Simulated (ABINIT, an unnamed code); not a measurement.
# Excitons of BAs (F-43m): kernels and approximations, part 2 of 3

Aim: follow the lowest exciton of BAs (F-43m) as the mesh is refined.

ABINIT 10.8.3.22 (patched build) and the unnamed code; LDA and many-body steps on it, plane waves. Known limits of the many-body steps: not at the basis limit; exchange with frozen shells missing; no spin-orbit coupling; coarse k mesh; bindings not settled in the k mesh.

So far. Step 5 (Excitons): The lowest state lies at 3.907 eV, 0.244 eV under the direct gap. Step 6 (Triplet (no exchange term)): The lowest triplet lies at 3.885 eV; without spin-orbit coupling triplets are dark, so no spectrum is read.

### Step 7. Beyond Tamm-Dancoff

Level of this step: Bethe-Salpeter equation on LDA with a scissors shift, plane waves, norm-conserving pseudopotentials (ABINIT).

run.abi reads:

```
acell 3*1.0 Angstrom
rprim 
  -0.000000000000 2.388500000000 2.388500000000
  2.388500000000 -0.000000000000 2.388500000000
  2.388500000000 2.388500000000 -0.000000000000
ntypat 2
znucl 5 33
natom 2
typat 1 2
xred 
  0.000000000000 0.000000000000 0.000000000000
  0.250000000000 0.250000000000 0.250000000000
pp_dirpath "pseudos"
pseudos "B.upf, As.upf"
ecut 34
ngkpt 4 4 4
nshiftk 1
shiftk 0 0 0
kptopt 1
chksymbreak 0
istwfk *1
occopt 1
irdwfk 1
optdriver 99
bs_calctype 1
mbpt_sciss 0.886 eV
bs_loband 7
nband 12
bs_exchange_term 1
bs_coulomb_term 11
bs_coupling 1
bs_algorithm 1
bs_freq_mesh 0 8 0.05 eV
zcut 0.15 eV
ecuteps 4
ecutwfn 17
inclvkb 2
irdscr 1
indata_prefix "in"
outdata_prefix "out"
tmpdata_prefix "tmp"
```

On the command line:

```bash
$ abinit run.abi > log
```

Numbers of over 12 decimals in the logs are rounded to 6 here.

What it wrote:

```text
.Version 10.8.3.22 of ABINIT. v10.8.2 released Aug 2026.

 Symmetries : space group F-4 3 m (#216); Bravais cF (face-center cubic)
[... echo of the input left out ...]
== DATASET  1 ==================================================================
-   mpi_nproc: 1, omp_nthreads: -1 (-1 if OMP is not activated)

--- !DatasetInfo
iteration_state: {dtset: 1, }
dimensions: {natom: 2, nkpt: 8, mband: 12, nsppol: 1, nspinor: 1, nspden: 1, mpw: 636, }
cutoff_energies: {ecut:  17.0, pawecutdg:  -1.0, }
electrons: {nelect:   1.80000000E+01, charge:   0.00000000E+00, occopt:   1.00000000E+00, tsmear:   1.00000000E-02, }

 Exciton: Calculation of dielectric properties by solving the Bethe-Salpeter equation
 in frequency domain and reciprocal space on a transitions basis set.
 Based on a program developed by L. Reining, V. Olevano, F. Sottile,
 S. Albrecht, and G. Onida. Incorporated in ABINIT by M. Giantomassi.

.Using double precision arithmetic ; gwpc =  8

[... cell and pseudopotentials left out ...]
--------------------------------------------------------------------------------

 ==== K-mesh for the wavefunctions ====
 Number of points in the irreducible wedge :     8
[... list of points left out ...]
 Together with 24 symmetry operations and time-reversal symmetry
 yields    64 points in the full Brillouin Zone.

 ==== Q-mesh for the screening function ====
 Number of points in the irreducible wedge :     8
[... list of points left out ...]
 Together with 24 symmetry operations and time-reversal symmetry
 yields    64 points in the full Brillouin Zone.

 vcoul_init : cutoff-mode = AUXILIARY_FUNCTION
 q-points for optical limit:   1
     1)      0.000010    0.000020    0.000030
 setmesh: FFT mesh size selected  =    18x   18x   18
[...]
q = (  0.000000  0.000000  0.829495) [r.l.u.]
 q = (  0.000000  0.718363  0.718363) [r.l.u.]
 q = (  0.718363  0.000000  0.718363) [r.l.u.]
 q = (  0.718363  0.718363  0.000000) [r.l.u.]
 Number of electrons calculated from density =   17.6189; Expected =   18.0000
 average of density, n =  0.095802
 r_s =    1.3557
 omega_plasma =   29.8568 [eV]

. Writing resonant excitonic Hamiltonian on file out_BSR; file size=   0.00 [Gb].
. Writing coupling excitonic Hamiltonian on file out_BSC; file size=   0.00 [Gb].
. Direct diagonalization of the full excitonic Hamiltonian, Matrix size= 1152
. Using LAPACK sequential version to solve FHv = ev with H positive definite.
 First excitonic eigenvalue:    3.91 [eV].
 Last  excitonic eigenvalue:   20.36 [eV].

 GW  direct gap       4.15  0.00 [eV]
 EXC direct gap       3.91  0.00 [eV]
 EXC binding energy   0.24  0.00 [eV]

 Excitonic eigenvalues up to the GW energy gap [eV]
577 (  3.91  0.00)
578 (  3.91  0.00)
579 (  3.91  0.00)
[...]
584 (  3.94  0.00)
585 (  3.97  0.00)

 Macroscopic dielectric function:
 omega [eV] <KS_RPA_nlf>  <GW_RPA_nlf>  <BSE>
   0.0000  15.1533   0.0000  12.9546   0.0000  13.7488   0.0000
   0.0500  15.1549   0.0098  12.9556   0.0057  13.7500   0.0074
   0.1000  15.1598   0.0196  12.9584   0.0113  13.7537   0.0149
[...]
0.4000  15.2582   0.0798  13.0151   0.0457  13.8284   0.0604
   0.4500  15.2864   0.0902  13.0313   0.0516  13.8497   0.0682

 Writing KS-RPA macroscopic dielectric function without local fields to file: out_RPA_NLF_MDF
 Writing GW-RPA macroscopic dielectric function without local fields to file: out_GW_NLF_MDF
 Writing EXC Macroscopic dielectric function to file: out_EXC_MDF

== END DATASET(S) ==============================================================
================================================================================

 -outvars: echo values of variables after computation  --------
           etotal      0.0000000000E+00
            nband          12
             nkpt           8
          spgroup         216
 [... the other variables as echoed above ...]

 Calculation completed.
```

Numbers from this step:

```yaml
direct_gap_of_the_transition_levels: 4.151 eV
transitions_in_the_window: 576
lowest_state: 3.91 eV
binding_of_the_lowest_state_below_the_direct_gap: 0.2410 eV
coulomb_term_of_one_mesh_cell: 0.2409 eV
```

The binding is 1.0 times the screened Coulomb term of one mesh cell (0.24 eV), so it is not shown settled.

The lowest state lies at 3.910 eV, 0.241 eV under the direct gap.

The ε₂ has structure finer than the step of the table below, so its rows give means over 0.25 eV, whole bins alone (the curve runs from 0 to 7.95 eV). Peaks (eV: height): BSE 3.900: 28.1, 4.800: 78.1, 6.050: 68.3; no electron-hole interaction 4.150: 19.6, 5.100: 54.7, 6.400: 92.7; Kohn-Sham, no shift 3.250: 19.3, 4.250: 54.9, 5.500: 92.9.

Mean over the three Cartesian directions of q; broadening 0.15 eV; transition window only. Limits: finite bands, cutoff and mesh; exchange with frozen shells missing; no spin-orbit coupling; coarse k mesh; exciton not shown settled in the k mesh. ε₂ against photon energy; means over each step:

```tsv
photon energy (eV)	BSE	no electron-hole interaction	Kohn-Sham, no shift
0.25	0.0376	0.0284	0.0494
0.50	0.0764	0.0576	0.101
0.75	0.118	0.0885	0.157
1.00	0.164	0.122	0.221
1.25	0.216	0.159	0.296
1.50	0.278	0.202	0.389
1.75	0.353	0.252	0.512
2.00	0.448	0.313	0.682
2.25	0.574	0.389	0.943
2.50	0.749	0.488	1.40
2.75	1.01	0.624	2.44
3.00	1.45	0.825	6.24
3.25	2.30	1.15	16.3
3.50	4.61	1.79	9.19
3.75	14.8	3.51	8.64
4.00	22.0	11.2	23.6
4.25	11.7	14.5	50.8
4.50	22.1	7.58	33.9
4.75	64.4	12.3	14.3
5.00	40.7	39.4	13.1
5.25	20.3	46.4	33.5
5.50	12.0	23.1	80.3
5.75	21.5	12.0	46.1
6.00	58.2	17.9	17.3
6.25	41.6	58.9	8.38
6.50	17.7	69.9	11.4
6.75	7.07	31.2	9.16
7.00	5.13	11.2	7.01
7.25	7.99	8.59	7.42
7.50	5.12	12.3	2.90
7.75	5.81	6.75	1.97
```

### Step 8. RPA with local fields (no direct term)

Changes to run.abi since step 7:

```diff
@@ -27,8 +27,8 @@
 bs_loband 7
-nband 12
+nband 13
 bs_exchange_term 1
-bs_coulomb_term 11
-bs_coupling 1
-bs_algorithm 1
-bs_freq_mesh 0 8 0.05 eV
+bs_coulomb_term 0
+bs_coupling 0
+bs_algorithm 2
+bs_freq_mesh 0 10 0.1 eV
 zcut 0.15 eV
@@ -38,2 +38,4 @@
 irdscr 1
+bs_haydock_niter 300
+bs_haydock_tol -0.02 0
 indata_prefix "in"
```

On the command line:

```bash
$ abinit run.abi > log
```

What it wrote:

```text
.Version 10.8.3.22 of ABINIT. v10.8.2 released Aug 2026.

 Symmetries : space group F-4 3 m (#216); Bravais cF (face-center cubic)
[... echo of the input left out ...]
== DATASET  1 ==================================================================
-   mpi_nproc: 1, omp_nthreads: -1 (-1 if OMP is not activated)

--- !DatasetInfo
iteration_state: {dtset: 1, }
dimensions: {natom: 2, nkpt: 8, mband: 13, nsppol: 1, nspinor: 1, nspden: 1, mpw: 636, }
cutoff_energies: {ecut:  17.0, pawecutdg:  -1.0, }
[...]
0.1000  15.5544   0.0200  13.3024   0.0115  12.7515   0.0104
   0.2000  15.5743   0.0401  13.3139   0.0231  12.7618   0.0208
[...]
0.8000  15.9873   0.1719  13.5497   0.0967  12.9730   0.0866
   0.9000  16.1095   0.1973  13.6184   0.1102  13.0345   0.0986

== END DATASET(S) ==============================================================
================================================================================

 -outvars: echo values of variables after computation  --------
           etotal      0.0000000000E+00
            nband          13
             nkpt           8
          spgroup         216
 [... the other variables as echoed above ...]

 Calculation completed.
```

Numbers from this step:

```yaml
direct_gap_of_the_transition_levels: 4.151 eV
transitions_in_the_window: 768
```

### Step 9. Dielectric constant by perturbation theory

This step: unnamed code; DFT, LDA, linear response to an electric field, plane waves, PAW.

The response to a uniform field gives ε∞, a yardstick for the screening that GW builds on its mesh.

input.yaml reads:

```yaml
crystal:
  lattice:
    - [0.0, 2.3885, 2.3885]
    - [2.3885, 0.0, 2.3885]
    - [2.3885, 2.3885, 0.0]
  atoms:
    - { symbol: B, position: [0.0, 0.0, 0.0] }
    - { symbol: As, position: [0.25, 0.25, 0.25] }
kpoints:
  mp_grid: { grid: [8, 8, 8] }
hamiltonian:
  xc: lda
scf:
  occupations: { method: fixed }
dielectric: {}
```

On the command line:

```bash
$ dft run input.yaml --threads 1 --pin off --max-ram 1382MiB --backend cpu --events-out ev --progress --plain --runs-dir out
```

What it wrote:

```text
Engine: dft, aarch64-unknown-linux-gnu
Pseudopotentials: kind: paw
Pseudopotential: B, paw, valence charge 3, recommended cutoff 420 eV (normal), B.paw
Pseudopotential: As, paw, valence charge 15, recommended cutoff 420 eV (normal), As.paw
Functional definition: SPW92
  exchange = slater_x
  correlation = pw_c
Crystal: 2 atoms, lattice volume = 27.252 Å³
[...]
site 0:
        -0.45805    0.00000   -0.00000
        -0.00000   -0.45805   -0.00000
         0.00000   -0.00000   -0.45805
    site 1:
         0.45805   -0.00000    0.00000
         0.00000    0.45805    0.00000
        -0.00000    0.00000    0.45805
  Z* charge neutrality: 9.308e-5 e pre-enforcement
  solved inside a basis spanned on kpoints, on 8×8×8 k-points, its susceptibility summed on 12×12×12: ε∞ is read to err by 3.2e-2, Z* by 1.5e-2 e (field_mesh: kpoints solves on kpoints); Z* is corrected for what the basis lacks
[key lines of the parts left out:]
SCF converged after 7 iterations
Free energy (F): -4923.516982 eV
Fermi energy:    10.841499 eV
```

The job ended after 28 s (1 thread; peak memory 0.39 GiB).

The field response gives a mean ε∞ of 9.77, which the model screening below takes as its input.

### Step 10. Model screening

This step: ABINIT 10.8.3.22 (patched build); Bethe-Salpeter equation on LDA with a scissors shift, plane waves, norm-conserving pseudopotentials.

Changes to run.abi since step 8:

```diff
@@ -29,3 +29,3 @@
 bs_exchange_term 1
-bs_coulomb_term 0
+bs_coulomb_term 21
 bs_coupling 0
@@ -37,3 +37,4 @@
 inclvkb 2
-irdscr 1
+mdf_epsinf 9.77
+irdden 1
 bs_haydock_niter 300
```

On the command line:

```bash
$ abinit run.abi > log
```

What it wrote:

```text
.Version 10.8.3.22 of ABINIT. v10.8.2 released Aug 2026.

 Symmetries : space group F-4 3 m (#216); Bravais cF (face-center cubic)
[... echo of the input left out ...]
== DATASET  1 ==================================================================
-   mpi_nproc: 1, omp_nthreads: -1 (-1 if OMP is not activated)

--- !DatasetInfo
iteration_state: {dtset: 1, }
dimensions: {natom: 2, nkpt: 8, mband: 13, nsppol: 1, nspinor: 1, nspden: 1, mpw: 636, }
cutoff_energies: {ecut:  17.0, pawecutdg:  -1.0, }
[...]
0.1000  15.5544   0.0200  13.3024   0.0115  14.7377   0.0163
   0.2000  15.5743   0.0401  13.3139   0.0231  14.7540   0.0327
[...]
0.8000  15.9873   0.1719  13.5497   0.0967  15.0884   0.1381
   0.9000  16.1095   0.1973  13.6184   0.1102  15.1866   0.1579

== END DATASET(S) ==============================================================
================================================================================

 -outvars: echo values of variables after computation  --------
           etotal      0.0000000000E+00
            nband          13
             nkpt           8
          spgroup         216
 [... the other variables as echoed above ...]

 Calculation completed.
```

Numbers from this step:

```yaml
direct_gap_of_the_transition_levels: 4.151 eV
transitions_in_the_window: 768
coulomb_term_of_one_mesh_cell: 0.3476 eV
```

### Step 11. Empty states on the mesh, 6×6×6 mesh, 23 bands

This step: DFT, LDA, plane waves, norm-conserving pseudopotentials.

run.abi reads:

```
acell 3*1.0 Angstrom
rprim 
  -0.000000000000 2.388500000000 2.388500000000
  2.388500000000 -0.000000000000 2.388500000000
  2.388500000000 2.388500000000 -0.000000000000
ntypat 2
znucl 5 33
natom 2
typat 1 2
xred 
  0.000000000000 0.000000000000 0.000000000000
  0.250000000000 0.250000000000 0.250000000000
pp_dirpath "pseudos"
pseudos "B.upf, As.upf"
ecut 34
ngkpt 6 6 6
nshiftk 1
shiftk 0.11 0.21 0.31
kptopt 3
chksymbreak 0
iscf -2
irdden 1
istwfk *1
nband 23
nbdbuf 4
tolwfr 1e-09
nstep 60
prtvol 0
indata_prefix "in"
outdata_prefix "out"
tmpdata_prefix "tmp"
```

On the command line:

```bash
$ abinit run.abi > log
```

What it wrote:

```text
.Version 10.8.3.22 of ABINIT. v10.8.2 released Aug 2026.

 Symmetries : space group F-4 3 m (#216); Bravais cF (face-center cubic)
[... echo of the input left out ...]
== DATASET  1 ==================================================================
-   mpi_nproc: 1, omp_nthreads: -1 (-1 if OMP is not activated)

--- !DatasetInfo
iteration_state: {dtset: 1, }
dimensions: {natom: 2, nkpt: 216, mband: 23, nsppol: 1, nspinor: 1, nspden: 1, mpw: 1779, }
cutoff_energies: {ecut:  34.0, pawecutdg:  -1.0, }
[...]
-1.08672   -1.08663   -1.08661   -1.08583   -1.08578   -0.32786    0.22678    0.23087
   0.23493    0.35503    0.36139    0.36334    0.41396    0.58626    0.69902    0.71921
   0.76760    0.77001    0.79146    0.93334    1.31283    1.31429    1.31834
 prteigrs : prtvol=0 or 1, do not print more k-points.

== END DATASET(S) ==============================================================
================================================================================

 -outvars: echo values of variables after computation  --------
            nband          23
             nkpt         216
          spgroup         216
 [... the other variables as echoed above ...]

 Calculation completed.
```

Numbers from this step:

```yaml
gap: 1.253 eV
k_of_the_valence_top: 0.0183, 0.035, 0.0517
k_of_the_conduction_bottom: 0.0183, 0.3683, 0.385
least_direct_gap: 3.268 eV
k_points_computed: 216
lowest_point_of_the_top_converged_band_above_the_valence_top: 15.14 eV
```

On this mesh the gap is 1.253 eV.

### Step 12. Denser, shifted k mesh (6×6×6)

This step: Bethe-Salpeter equation on LDA with a scissors shift, plane waves, norm-conserving pseudopotentials.

Changes to run.abi since step 11:

```diff
@@ -20,10 +20,23 @@
 chksymbreak 0
-iscf -2
+istwfk *1
+occopt 1
+irdwfk 1
+optdriver 99
+bs_calctype 1
+mbpt_sciss 0.886 eV
+bs_loband 7
+nband 13
+bs_exchange_term 1
+bs_coulomb_term 21
+bs_coupling 0
+bs_algorithm 2
+bs_freq_mesh 0 10 0.1 eV
+zcut 0.15 eV
+ecuteps 3
+ecutwfn 17
+inclvkb 2
+mdf_epsinf 9.77
 irdden 1
-istwfk *1
-nband 23
-nbdbuf 4
-tolwfr 1e-09
-nstep 60
-prtvol 0
+bs_haydock_niter 300
+bs_haydock_tol -0.02 0
 indata_prefix "in"
```

On the command line:

```bash
$ abinit run.abi > log
```

What it wrote:

```text
.Version 10.8.3.22 of ABINIT. v10.8.2 released Aug 2026.

 Symmetries : space group F-4 3 m (#216); Bravais cF (face-center cubic)
[... echo of the input left out ...]
== DATASET  1 ==================================================================
-   mpi_nproc: 1, omp_nthreads: -1 (-1 if OMP is not activated)

--- !DatasetInfo
iteration_state: {dtset: 1, }
dimensions: {natom: 2, nkpt: 216, mband: 13, nsppol: 1, nspinor: 1, nspden: 1, mpw: 630, }
cutoff_energies: {ecut:  17.0, pawecutdg:  -1.0, }
[...]
0.1000  10.7613   0.0109   9.3770   0.0066  10.3562   0.0092
   0.2000  10.7722   0.0220   9.3836   0.0133  10.3654   0.0184
[...]
0.8000  10.9969   0.0928   9.5185   0.0551  10.5532   0.0771
   0.9000  11.0629   0.1061   9.5577   0.0627  10.6080   0.0879

== END DATASET(S) ==============================================================
================================================================================

 -outvars: echo values of variables after computation  --------
           etotal      0.0000000000E+00
            nband          13
             nkpt         216
          spgroup         216
 [... the other variables as echoed above ...]

 Calculation completed.
```

This step gave:

| Item | Value |
| --- | --- |
| direct gap of the transition levels | 4.154 eV |
| transitions in the window | 2592 |
| Coulomb term of one mesh cell | 0.2317 eV |

### Step 13. Empty states on the mesh, 8×8×8 mesh, 23 bands

This step: DFT, LDA, plane waves, norm-conserving pseudopotentials.

run.abi reads:

```
acell 3*1.0 Angstrom
rprim 
  -0.000000000000 2.388500000000 2.388500000000
  2.388500000000 -0.000000000000 2.388500000000
  2.388500000000 2.388500000000 -0.000000000000
ntypat 2
znucl 5 33
natom 2
typat 1 2
xred 
  0.000000000000 0.000000000000 0.000000000000
  0.250000000000 0.250000000000 0.250000000000
pp_dirpath "pseudos"
pseudos "B.upf, As.upf"
ecut 34
ngkpt 8 8 8
nshiftk 1
shiftk 0.11 0.21 0.31
kptopt 3
chksymbreak 0
iscf -2
irdden 1
istwfk *1
nband 23
nbdbuf 4
tolwfr 1e-09
nstep 60
prtvol 0
indata_prefix "in"
outdata_prefix "out"
tmpdata_prefix "tmp"
```

On the command line:

```bash
$ abinit run.abi > log
```

What it wrote:

```text
.Version 10.8.3.22 of ABINIT. v10.8.2 released Aug 2026.

 Symmetries : space group F-4 3 m (#216); Bravais cF (face-center cubic)
[... echo of the input left out ...]
== DATASET  1 ==================================================================
-   mpi_nproc: 1, omp_nthreads: -1 (-1 if OMP is not activated)

--- !DatasetInfo
iteration_state: {dtset: 1, }
dimensions: {natom: 2, nkpt: 512, mband: 23, nsppol: 1, nspinor: 1, nspden: 1, mpw: 1789, }
cutoff_energies: {ecut:  34.0, pawecutdg:  -1.0, }
[...]
-1.08676   -1.08672   -1.08668   -1.08586   -1.08584   -0.32838    0.23094    0.23335
   0.23570    0.35570    0.35939    0.36058    0.41118    0.58411    0.70771    0.72128
   0.76647    0.76799    0.78225    0.92904    1.31649    1.31725    1.31958
 prteigrs : prtvol=0 or 1, do not print more k-points.

== END DATASET(S) ==============================================================
================================================================================

 -outvars: echo values of variables after computation  --------
            nband          23
             nkpt         512
          spgroup         216
 [... the other variables as echoed above ...]

 Calculation completed.
```

This step gave:

| Item | Value |
| --- | --- |
| gap | 1.191 eV |
| k of the valence top | 0.0138, 0.0263, 0.0388 |
| k of the conduction bottom | 0.0138, 0.4013, 0.4138 |
| least direct gap | 3.265 eV |
| k points computed | 512 |
| lowest point of the top converged band, above the valence top | 14.87 eV |

On this mesh the gap is 1.191 eV.

### Step 14. Denser, shifted k mesh (8×8×8)

This step: Bethe-Salpeter equation on LDA with a scissors shift, plane waves, norm-conserving pseudopotentials.

Changes to run.abi since step 13:

```diff
@@ -20,10 +20,23 @@
 chksymbreak 0
-iscf -2
+istwfk *1
+occopt 1
+irdwfk 1
+optdriver 99
+bs_calctype 1
+mbpt_sciss 0.886 eV
+bs_loband 7
+nband 13
+bs_exchange_term 1
+bs_coulomb_term 21
+bs_coupling 0
+bs_algorithm 2
+bs_freq_mesh 0 10 0.1 eV
+zcut 0.15 eV
+ecuteps 3
+ecutwfn 17
+inclvkb 2
+mdf_epsinf 9.77
 irdden 1
-istwfk *1
-nband 23
-nbdbuf 4
-tolwfr 1e-09
-nstep 60
-prtvol 0
+bs_haydock_niter 300
+bs_haydock_tol -0.02 0
 indata_prefix "in"
```

On the command line:

```bash
$ abinit run.abi > log
```

What it wrote:

```text
.Version 10.8.3.22 of ABINIT. v10.8.2 released Aug 2026.

 Symmetries : space group F-4 3 m (#216); Bravais cF (face-center cubic)
[... echo of the input left out ...]
== DATASET  1 ==================================================================
-   mpi_nproc: 1, omp_nthreads: -1 (-1 if OMP is not activated)

--- !DatasetInfo
iteration_state: {dtset: 1, }
dimensions: {natom: 2, nkpt: 512, mband: 13, nsppol: 1, nspinor: 1, nspden: 1, mpw: 630, }
cutoff_energies: {ecut:  17.0, pawecutdg:  -1.0, }
[...]
0.1000  10.3037   0.0101   9.0022   0.0062   9.9128   0.0085
   0.2000  10.3138   0.0203   9.0083   0.0124   9.9212   0.0170
[...]
0.8000  10.5215   0.0857   9.1338   0.0513  10.0940   0.0709
   0.9000  10.5825   0.0980   9.1702   0.0583  10.1444   0.0808

== END DATASET(S) ==============================================================
================================================================================

 -outvars: echo values of variables after computation  --------
           etotal      0.0000000000E+00
            nband          13
             nkpt         512
          spgroup         216
 [... the other variables as echoed above ...]

 Calculation completed.
```

This step gave:

* direct gap of the transition levels: 4.152 eV
* transitions in the window: 6144
* Coulomb term of one mesh cell: 0.1738 eV

(Continued in part 3 of 3.)

[Paths, hosts, dates, memory and timing lines, banners, echoed tables and standing remarks are left out of the program output.]

[Logs are printed without paths, hosts, clocks, repeated set-up lines and the standing remarks that a program may print on its own settings, such as how far it seeks lower states.]

[Runs of the session that timed out or met a known fault of the program may be left out.]

[Hosts, paths, dates, database ids (printed as entryN), source tags and the programs' standing remarks are cut or masked in the printed files.]

[G0W0 gaps are taken among the corrected bands and points alone; a level outside them can change the order at an edge.]

[Where the unnamed code stands beside ABINIT at settings called matched, ABINIT's density can come from a denser mesh and the files from another edition; pairs whose starting gaps differed by over 0.03 eV were left out, so agreement reads better than it is.]
